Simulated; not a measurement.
# Cubic boron nitride: pressure shift of the T2 Raman mode in the LDA

Cubic boron nitride is hard, chemically inert and stable when hot, and its Raman line lies apart from that of diamond. A grain of it can therefore report the pressure inside a diamond anvil cell, and the same line shows residual stress in the material itself. Such use needs the shift of the line for each gigapascal, and a rule for how far that coefficient may be extended.

## From volume to frequency to pressure

Let $L=\ln(V/V_0)$, with $V_0$ the volume at rest. Two logarithmic derivatives describe the response to hydrostatic compression:

$$\gamma=-\frac{\mathrm d\ln\omega}{\mathrm d\ln V},\qquad B=-\frac{\mathrm dP}{\mathrm d\ln V}.$$

The first is the mode Grüneisen parameter, the second the bulk modulus. Their ratio removes the volume:

$$\frac{\mathrm d\omega}{\mathrm dP}=\frac{\gamma\,\omega}{B}.$$

This is exact at each volume. Approximations enter when it is carried over a finite range.

**Constant $\gamma$.** Integration gives a power law,

$$\omega=\omega_0\left(\frac{V}{V_0}\right)^{-\gamma}.$$

**Linear drift of $\gamma$.** If $\gamma$ is replaced by $\gamma+\gamma' L$, with $\gamma'=\mathrm d\gamma/\mathrm d\ln V$ taken at rest, integration gives

$$\ln\omega=\ln\omega_0-\gamma L-\tfrac12\gamma' L^2.$$

**Linear gauge.** Here the slope $\gamma\omega_0/B_0$ is kept at its rest value for all pressures. Differentiating the slope once more shows what is neglected:

$$\frac{\mathrm d^2\omega}{\mathrm dP^2}=\frac{\gamma\omega}{B^2}\left(\gamma-\frac{\gamma'}{\gamma}-\frac{\mathrm dB}{\mathrm dP}\right).$$

The rising frequency steepens the line, while the stiffening of the crystal flattens it.

## Data

The frequencies are harmonic and transverse, computed in the LDA by linear response at the zone centre. The starting structure came from the Materials Project and was relaxed at the same level. One strongly compressed run is withheld from the fit and serves as the test.

| quantity | symbol | value | unit | origin |
| --- | --- | --- | --- | --- |
| volume ratio of the withheld run | $V^*/V_0$ | 0.9 | – | imposed in the run |
| its pressure | $P^*$ | 51.20 | GPa | computed [1] |
| shift read from a spectrum | $\Delta\omega$ | 3 | cm⁻¹ | chosen condition |

[1] Computed: unnamed code, plane waves and PAW, LDA, linear response at the zone centre, on cells relaxed at the same level.

Frequency and pressure near rest (shape and atoms relaxed at each volume) (computed: unnamed code, plane waves and PAW, LDA, linear response at the zone centre, on cells relaxed at the same level):

| V/V₀ | ln(V/V₀) | P (GPa) | ω (cm⁻¹) | ln ω |
| --- | --- | --- | --- | --- |
| 0.98 | −0.02020 | 8.406 | 1093.69 | 6.99731 |
| 1.00 | 0.00000 | −0.008 | 1066.73 | 6.97235 |
| 1.02 | 0.01980 | −7.674 | 1040.78 | 6.94773 |

## Coefficients at rest

Central differences between the outer rows give

$$\gamma=-\frac{6.94773-6.99731}{0.01980-(-0.02020)}=1.239,$$

$$B_0=-\frac{(-7.674-8.406)\ \text{GPa}}{0.01980-(-0.02020)}=402.0\ \text{GPa}.$$

The shift for each gigapascal follows:

$$\frac{\mathrm d\omega}{\mathrm dP}=\frac{1.239\times1066.73\ \text{cm}^{-1}}{402.0\ \text{GPa}}=3.29\ \text{cm}^{-1}/\text{GPa}.$$

For the drift, $\gamma$ is taken separately on the compressed and the expanded side:

$$\gamma_-=-\frac{6.97235-6.99731}{0-(-0.02020)}=1.236,\qquad
\gamma_+=-\frac{6.94773-6.97235}{0.01980-0}=1.243.$$

These values belong to the midpoints of the two intervals, which lie half the full range apart:

$$\gamma'=\frac{1.243-1.236}{\left(0.01980-(-0.02020)\right)/2}=0.35.$$

This is a small difference of nearly equal numbers. One unit in the last place of either $\gamma$ moves $\gamma'$ by 0.05, but the frequency at the strong compression by only about 0.3 cm⁻¹.

## The strong compression

At $V^*/V_0=0.9$, constant $\gamma$ gives

$$\omega^*_{(1)}=1066.73\times0.9^{-1.239}=1215\ \text{cm}^{-1},$$

a shift of $1215-1066.73=148$ cm⁻¹.

With the drift, $L=\ln0.9=-0.1054$ and $L^2=0.01110$, so that $\tfrac12\gamma'L^2=0.001943$ and

$$\omega^*_{(2)}=1066.73\times\exp(1.239\times0.1054-0.001943)=1213\ \text{cm}^{-1},$$

a shift of $1213-1066.73=146$ cm⁻¹.

The linear gauge starts from the pressure of the withheld run instead of its volume:

$$\omega^*_{(3)}=1066.73+3.29\times51.20=1235\ \text{cm}^{-1},$$

a shift of $1235-1066.73=168$ cm⁻¹.

## A small measured shift

For a line displaced upward by 3 cm⁻¹,

$$P=\frac{\Delta\omega}{\mathrm d\omega/\mathrm dP}=\frac{3\ \text{cm}^{-1}}{3.29\ \text{cm}^{-1}/\text{GPa}}=0.912\ \text{GPa}.$$

In practice this means about 0.9 GPa, since an error of 1 cm⁻¹ in reading the line already changes the pressure by 0.3 GPa. The inferred pressure is proportional to $B_0$, so an LDA error of a few per cent in the bulk modulus matters much less here.

The result is a hydrostatic pressure. In a film or under a contact, shear stress splits the degenerate mode and shifts its components by other coefficients. Heating by the laser lowers the line and hides part of the pressure.

| quantity | estimate | reference | unit | estimate less reference |
| --- | --- | --- | --- | --- |
| frequency at V/V₀ = 0.9, constant γ | 1215 | 1213 (a) | cm⁻¹ | +2.0 (+0.2 %) |
| frequency at V/V₀ = 0.9, γ with its drift | 1213 | 1213 (a) | cm⁻¹ | 0 (+0.0 %) |
| frequency at V/V₀ = 0.9, linear in pressure | 1235 | 1213 (a) | cm⁻¹ | +22 (+1.8 %) |
| shift from rest, constant γ | 148 | 146 (a) | cm⁻¹ | +2.0 (+1.4 %) |
| frequency at rest, against measurement (context) | 1066.73 | 1054 (b) | cm⁻¹ | +13 (+1.2 %) |

(a) Full calculation of the withheld run, as in [1].

(b) Measured: "Equation of state of cubic boron nitride at high pressures and temperatures" (2007, arXiv:cond-mat/0702656); 300 K; Raman scattering; crystal, direct measurement from earlier study; stated uncertainty 0.0095 %.

## What the comparison says

The withheld run is a calculation at the same level, so it tests the extrapolation and not the LDA. Constant $\gamma$ lies above it by 2 to 3 cm⁻¹, up to about 2 % of the shift; the table subtracts whole numbers and so shows the lower end of this range. The miss has the sign and size of the neglected drift term. With the drift included, the two agree within rounding. This agreement does not fix $\gamma'$ closely: taken from the frequencies near rest instead of their rounded logarithms, it comes out somewhat larger, yet the second estimate moves by less than 1 cm⁻¹.

The linear gauge is 22 cm⁻¹ too high, about 15 % of the shift. The table near rest shows the cause. Compression by 2 % takes about 8.4 GPa, while expansion by 2 % takes only about 7.7 GPa of tension. Divided by their intervals in $\ln V$, these give a bulk modulus that rises by some 7 % over about 8 GPa, and $\mathrm dB/\mathrm dP$ lies between 3 and 4. The other two terms in the bracket of the second derivative add up to about 1, so stiffening wins and the true curve bends below the straight line. Read backwards, the linear gauge would turn the shift of 146 cm⁻¹ into about 44 GPa instead of 51.20 GPa. It belongs to small shifts: at the compressed row near rest, about 8 GPa, it overstates the shift by only about 3 %. At strong compression the volume law should be joined to an equation of state.

Against the Raman measurement at 300 K, the computed rest frequency is 13 cm⁻¹ too high. The volume alone does not explain this figure. The LDA makes this crystal too small, and the static calculation also leaves out expansion by zero-point and thermal motion; both raise the line. With this $\gamma$, a volume 1 % too small would already give the whole 13 cm⁻¹, but the relaxed cell falls short of the measured volume by clearly more than that. At the measured volume the calculation would therefore put the line too low; in the table near rest, expansion by 2 % already brings it to 1040.78 cm⁻¹, 13 cm⁻¹ below the measurement. The modest offset at rest is thus what remains of larger errors with opposite signs, and it does not show how accurate the LDA frequency is. A gauge should therefore use shifts from a measured zero-pressure line, because the offset in the absolute frequency would count as about 4 GPa.

The success of a nearly constant $\gamma$ fits the structure. In zincblende BN, symmetry fixes the atomic sites, so hydrostatic compression shortens all bonds equally and leaves their angles unchanged. The mode stretches and bends this one stiff network, and its effective force constant, proportional to $\omega^2$, grows roughly as the inverse seventh power of the bond length. A crystal with free internal coordinates or a soft mode need not follow so simple a law. The calculation holds the cubic structure fixed, but this is a mild restriction here, since cubic BN is known to keep that structure well beyond the pressure of the test.

Wall times in the study that this comes from, which may hold more runs than are used here (LDA, BN, 2 atoms, cutoff 420 eV), all on 4 threads of Arm Neoverse V2, shared host:

| run | k-mesh | runs | wall time |
| --- | --- | --- | --- |
| cell relaxation | 10×10×10 | 1 | 1 s |
| cell relaxation | 12×12×12 | 2 | 0.74 to 0.92 s each |
| DFPT phonons and Raman tensors | 12×12×12 | 1 | 18 s |
| SCF | 12×12×12 | 9 | 0.33 to 0.4 s each |
| DFPT phonons | 12×12×12 | 9 | 2.9 to 3.4 s each |
